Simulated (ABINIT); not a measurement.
**Quasiparticle gap of NbAgO3 (Pm-3m) in ABINIT**

Wanted: ground state, empty states, screening and self-energy for NbAgO3 (Pm-3m).

Method: LDA and many-body steps on it, plane waves, in ABINIT 10.8.3.

**1. Set-up**

The structure is cubic, space group Pm-3m (No. 221). Conventional cell: a = 4.024 Å, b = 4.024 Å, c = 4.024 Å, α = 90.00°, β = 90.00°, γ = 90.00°. Nearest to Nb lie 6 O at 2.01 Å. Nearest to Ag lie 12 O at 2.85 Å. Nearest to O lie 2 Nb at 2.01 Å. Farther neighbours and most contacts between anions are not listed.

Coordinates:

```cif
data_structure
_symmetry_space_group_name_H-M 'P 1'
_symmetry_Int_Tables_number 1
_cell_length_a 4.0240
_cell_length_b 4.0240
_cell_length_c 4.0240
_cell_angle_alpha 90.000
_cell_angle_beta 90.000
_cell_angle_gamma 90.000
_cell_volume 65.16
loop_
_atom_site_label
_atom_site_type_symbol
_atom_site_fract_x
_atom_site_fract_y
_atom_site_fract_z
_atom_site_occupancy
Nb1 Nb 0.00000 0.00000 0.00000 1
Ag2 Ag 0.50000 0.50000 0.50000 1
O3 O 0.50000 0.00000 0.00000 1
O4 O 0.00000 0.50000 0.00000 1
O5 O 0.00000 0.00000 0.50000 1
```

The cell and positions are those that the Materials Project relaxed with its own functionals (PBE, PBE+U or r2SCAN), kept fixed.

**2. Ground state**

This step: ABINIT 10.8.3; DFT, LDA, plane waves, norm-conserving pseudopotentials.

The ground-state density comes first.

Input file run.abi:

```
acell 3*1.0 Angstrom
rprim 
  4.023986000000 0.000000000000 0.000000000000
  0.000000000000 4.023986000000 0.000000000000
  0.000000000000 0.000000000000 4.023986000000
ntypat 3
znucl 41 47 8
natom 5
typat 1 2 3 3 3
xred 
  0.000000000000 0.000000000000 0.000000000000
  0.500000000000 0.500000000000 0.500000000000
  0.500000000000 0.000000000000 0.000000000000
  0.000000000000 0.500000000000 0.000000000000
  0.000000000000 0.000000000000 0.500000000000
pp_dirpath "pseudos"
pseudos "Nb.upf, Ag.upf, O.upf"
ecut 39
ngkpt 6 6 6
nshiftk 1
shiftk 0 0 0
kptopt 1
chksymbreak 0
nband 31
occopt 1
tolvrs 1e-10
nstep 60
prtwf 0
optforces 0
optstress 0
indata_prefix "in"
outdata_prefix "out"
tmpdata_prefix "tmp"
```

Launch:

```bash
> OMP_NUM_THREADS=1 mpirun -n 4 abinit run.abi > log
```

Numbers of over 12 decimals in the logs are rounded to 6 here.

Output:

```text
.Version 10.8.3 of ABINIT. v10.8.2 released Aug 2026.

 Symmetries : space group Pm -3 m (#221); Bravais cP (primitive cubic)
================================================================================
 Values of the parameters that define the memory need of the present run
     intxc =       0    ionmov =       0      iscf =       7    lmnmax =       6
     lnmax =       6     mgfft =      45  mpssoang =       3    mqgrid =    3001
     natom =       5  nloc_mem =       1    nspden =       1   nspinor =       1
    nsppol =       1      nsym =      48    n1xccc =    2501    ntypat =       3
    occopt =       1   xclevel =       1
-    mband =          31        mffmem =           1         mkmem =           5
       mpw =        5141          nfft =       91125          nkpt =          20
================================================================================
  Rough estimation (10% accuracy) of disk space for files :
================================================================================

--------------------------------------------------------------------------------
------------- Echo of variables that govern the present computation ------------
--------------------------------------------------------------------------------
 -outvars: echo values of preprocessed input variables --------
            acell      1.8897261259E+00  1.8897261259E+00  1.8897261259E+00 Bohr

      chksymbreak           0
             ecut      3.90000000E+01 Hartree
-          fftalg         312

              ixc       -1012
              kpt      0.00000000E+00  0.00000000E+00  0.00000000E+00
                       1.66666667E-01  0.00000000E+00  0.00000000E+00
                       3.33333333E-01  0.00000000E+00  0.00000000E+00
                       5.00000000E-01  0.00000000E+00  0.00000000E+00
                       1.66666667E-01  1.66666667E-01  0.00000000E+00
                       3.33333333E-01  1.66666667E-01  0.00000000E+00
                       5.00000000E-01  1.66666667E-01  0.00000000E+00
                       3.33333333E-01  3.33333333E-01  0.00000000E+00
                       5.00000000E-01  3.33333333E-01  0.00000000E+00
   [... 9 further rows ...]
                       5.00000000E-01  5.00000000E-01  3.33333333E-01
                       5.00000000E-01  5.00000000E-01  5.00000000E-01
         kptrlatt        6    0    0      0    6    0      0    0    6
          kptrlen      4.56253888E+01
P           mkmem           5
            natom           5
            nband          31
            ngfft          45      45      45
             nkpt          20
            nstep          60
             nsym          48
           ntypat           3
              occ      2.000000  2.000000  2.000000  2.000000  2.000000  2.000000
                       2.000000  2.000000  2.000000  2.000000  2.000000  2.000000
                       2.000000  2.000000  2.000000  2.000000  2.000000  2.000000
                       2.000000  2.000000  2.000000  2.000000  2.000000  2.000000
                       2.000000  0.000000  0.000000  0.000000  0.000000  0.000000
                       0.000000
        optforces           0
        optstress           0
            prtwf           0
            rprim      4.0239860000E+00  0.0000000000E+00  0.0000000000E+00
[...]
spgroup         221

           tolvrs      1.00000000E-10

             xred      0.0000000000E+00  0.0000000000E+00  0.0000000000E+00
[...]
znucl       41.00000   47.00000    8.00000

================================================================================

 chkinp: Checking input parameters for consistency.

================================================================================
== DATASET  1 ==================================================================
-   mpi_nproc: 4, omp_nthreads: 1 (-1 if OMP is not activated)

--- !DatasetInfo
iteration_state: {dtset: 1, }
dimensions: {natom: 5, nkpt: 20, mband: 31, nsppol: 1, nspinor: 1, nspden: 1, mpw: 5141, }
cutoff_energies: {ecut:  39.0, pawecutdg:  -1.0, }
electrons: {nelect:   5.00000000E+01, charge:   0.00000000E+00, occopt:   1.00000000E+00, tsmear:   1.00000000E-02, }

 Real(R)+Recip(G) space primitive vectors, cartesian coordinates (Bohr,Bohr^-1):
 R(1)=  7.6042315  0.0000000  0.0000000  G(1)=  0.1315057  0.0000000  0.0000000
 R(2)=  0.0000000  7.6042315  0.0000000  G(2)=  0.0000000  0.1315057  0.0000000
 R(3)=  0.0000000  0.0000000  7.6042315  G(3)=  0.0000000  0.0000000  0.1315057
 Unit cell volume ucvol=  4.3970964E+02 bohr^3
 Angles (23,13,12)=  9.00000000E+01  9.00000000E+01  9.00000000E+01 degrees

 getcut: wavevector=  0.0000  0.0000  0.0000  ngfft=  45  45  45
         ecut(hartree)=     39.000   => boxcut(ratio)=   2.05826

--- Pseudopotential description ------------------------------------------------
- Nb Generated using ONCVPSP code by D. R. Hamann
- 41.00000  13.00000  180309                  znucl, zion, pspdat
12 -1012 2 -1 1640                            pspcod,pspxc,lmax,lloc,mmax
     nproj     2     2     2
  pspatm : epsatm=   15.61732872
         --- l  ekb(1:nproj) -->
[...]
pspatm: atomic psp has been read  and splines computed

- Ag Generated using ONCVPSP code by D. R. Hamann
- 47.00000  19.00000  180309                  znucl, zion, pspdat
12 -1012 2 -1 1484                            pspcod,pspxc,lmax,lloc,mmax
     nproj     2     2     2
  pspatm : epsatm=   27.75151743
         --- l  ekb(1:nproj) -->
[...]
pspatm: atomic psp has been read  and splines computed

- O Generated using ONCVPSP code by D. R. Hamann
-  8.00000   6.00000  201201                  znucl, zion, pspdat
12 -1012 2 -1 926                             pspcod,pspxc,lmax,lloc,mmax
     nproj     2     2     1
  pspatm : epsatm=    6.27558587
         --- l  ekb(1:nproj) -->
[...]
2   -1.033686
 pspatm: atomic psp has been read  and splines computed

   3.10978019E+03                                ecore*ucvol(ha*bohr**3)
--------------------------------------------------------------------------------

_setup2: Arith. and geom. avg. npw (full set) are    5112.764    5112.742

================================================================================

--- !BeginCycle
iteration_state: {dtset: 1, }
solver: {iscf: 7, nstep: 60, nline: 4, wfoptalg: 0, }
tolerances: {tolvrs: 1.00E-10, }

     iter   Etot(hartree)      deltaE(h)  residm     vres2
 ETOT  1  -265.97125285407    -2.660E+02 1.945E-01 2.693E+03
 ETOT  2  -262.75320684493     3.218E+00 7.180E-02 1.302E+04
 ETOT  3  -266.82880093602    -4.076E+00 2.713E-02 5.492E+02
 ETOT  4  -266.89221318789    -6.341E-02 4.125E-02 2.596E+02
 ETOT  5  -266.90266980823    -1.046E-02 2.274E-03 1.881E+02
 ETOT  6  -266.93848040897    -3.581E-02 3.170E-03 8.169E+00
 ETOT  7  -266.94079829122    -2.318E-03 6.980E-04 1.218E-01
 ETOT  8  -266.94076231891     3.597E-05 3.363E-04 2.705E-01
 ETOT  9  -266.94080905058    -4.673E-05 2.226E-04 4.209E-03
 ETOT 10  -266.94080966346    -6.129E-07 1.847E-04 6.937E-05
 ETOT 11  -266.94080968771    -2.425E-08 1.158E-04 1.345E-07
 ETOT 12  -266.94080968771    -3.013E-12 9.114E-05 2.716E-07
 ETOT 13  -266.94080968777    -5.201E-11 5.667E-05 8.144E-10
 ETOT 14  -266.94080968777    -7.844E-12 4.442E-05 9.082E-13

 At SCF step   14       vres2   =  9.08E-13 < tolvrs=  1.00E-10 =>converged.

--- !ResultsGS
iteration_state: {dtset: 1, }
comment   : Summary of ground state results
lattice_vectors:
- [  7.6042315,   0.0000000,   0.0000000, ]
- [  0.0000000,   7.6042315,   0.0000000, ]
- [  0.0000000,   0.0000000,   7.6042315, ]
lattice_lengths: [   7.60423,    7.60423,    7.60423, ]
lattice_angles: [ 90.000,  90.000,  90.000, ] # degrees, (23, 13, 12)
lattice_volume:   4.3970964E+02
convergence: {deltae: -7.844E-12, res2:  9.082E-13, residm:  4.442E-05, diffor:  0.000E+00, }
etotal    :  -2.66940810E+02
entropy   :   0.00000000E+00
fermie    :   2.14156995E-01
cartesian_stress_tensor: null
pressure_GPa: null
xred      :
- [  0.0000E+00,   0.0000E+00,   0.0000E+00, Nb]
- [  5.0000E-01,   5.0000E-01,   5.0000E-01, Ag]
- [  5.0000E-01,   0.0000E+00,   0.0000E+00,  O]
- [  0.0000E+00,   5.0000E-01,   0.0000E+00,  O]
- [  0.0000E+00,   0.0000E+00,   5.0000E-01,  O]
cartesian_forces: null
force_length_stats: {min: null, max: null, mean: null, }

 Integrated electronic density in atomic spheres:
 ------------------------------------------------
 Atom  Sphere_radius  Integrated_density
[...]
================================================================================

 ----iterations are completed or convergence reached----

 Mean square residual over all n,k,spin=   12.099E-08; max=  44.418E-06
 reduced coordinates (array xred) for    5 atoms
       0.000000000000      0.000000000000      0.000000000000
       0.500000000000      0.500000000000      0.500000000000
       0.500000000000      0.000000000000      0.000000000000
       0.000000000000      0.500000000000      0.000000000000
       0.000000000000      0.000000000000      0.500000000000
 rms dE/dt=  0.0000E+00; max dE/dt=  0.0000E+00; dE/dt below (all hartree)
    1       0.000000000000      0.000000000000      0.000000000000
    2       0.000000000000      0.000000000000      0.000000000000
    3       0.000000000000      0.000000000000      0.000000000000
    4       0.000000000000      0.000000000000      0.000000000000
    5       0.000000000000      0.000000000000      0.000000000000

 cartesian coordinates (angstrom) at end:
    1      0.000000     0.000000     0.000000
    2      2.011993     2.011993     2.011993
    3      2.011993     0.000000     0.000000
    4      0.000000     2.011993     0.000000
    5      0.000000     0.000000     2.011993
 length scales=  1.889726125908  1.889726125908  1.889726125908 bohr
              =  1.000000000000  1.000000000000  1.000000000000 angstroms
 prteigrs : about to open file out_EIG
 Fermi (or HOMO) energy (hartree) =   0.21416   Average Vxc (hartree)=  -0.44038
 Eigenvalues (hartree) for nkpt=  20  k points:
 kpt#   1, nband= 31, wtk=  0.00463, kpt=  0.0000  0.0000  0.0000 (reduced coord)
  -3.05157   -1.81064   -1.71387   -1.71387   -1.71387   -0.93303   -0.93303   -0.93303
  -0.41798   -0.39664   -0.39664    0.10770    0.10770    0.10770    0.15233    0.15233
   0.15515    0.15515    0.15515    0.16501    0.16501    0.16501    0.17375    0.17375
   0.17375    0.26780    0.26780    0.26780    0.26939    0.39725    0.39725
 prteigrs : prtvol=0 or 1, do not print more k-points.

--- !EnergyTerms
iteration_state     : {dtset: 1, }
comment             : Components of total free energy in Hartree
kinetic             :  1.03861638310258E+02
hartree             :  6.19266877515899E+01
xc                  : -4.82323477290264E+01
Ewald energy        : -1.82498249002306E+02
psp_core            :  7.07234938100159E+00
local_psp           : -2.06635366149742E+02
non_local_psp       : -2.43552224954894E+00
total_energy        : -2.66940809687773E+02
total_energy_eV     : -7.26382947722890E+03
band_energy         : -2.43342393724172E+01

== END DATASET(S) ==============================================================
================================================================================

 -outvars: echo values of variables after computation  --------
           etotal     -2.6694080969E+02
            nband          31
             nkpt          20
          spgroup         221
 [... the other variables as echoed above ...]

 Calculation completed.
```

It took 40 s on 4 MPI ranks of Arm Neoverse V2, shared host; peak memory 0.36 GiB; 2.7 min of CPU time.

This step gave:

```yaml
total_energy: -7263.8295 eV
gap: 1.309 eV
k_of_the_valence_top: 0.5, 0.5, 0
k_of_the_conduction_bottom: 0.5, 0, 0
least_direct_gap: 1.513 eV
```

The gap is indirect, with the least direct gap 0.20 eV higher.

[end of part 1 of 3]

[Paths, hosts, dates, memory and timing lines, banners, echoed tables and standing remarks are left out of the program output.]

[Logs are printed without paths, hosts, clocks, repeated set-up lines and the standing remarks that a program may print on its own settings, such as how far it seeks lower states.]

[Runs of the session that timed out or met a known fault of the program may be left out.]

[Hosts, paths, dates, database ids (printed as entryN), source tags and the programs' standing remarks are cut or masked in the printed files.]

[G0W0 gaps are taken among the corrected bands and points alone; a level outside them can change the order at an edge.]

[Where the unnamed code stands beside ABINIT at settings called matched, ABINIT's density can come from a denser mesh and the files from another edition; pairs whose starting gaps differed by over 0.03 eV were left out, so agreement reads better than it is.]
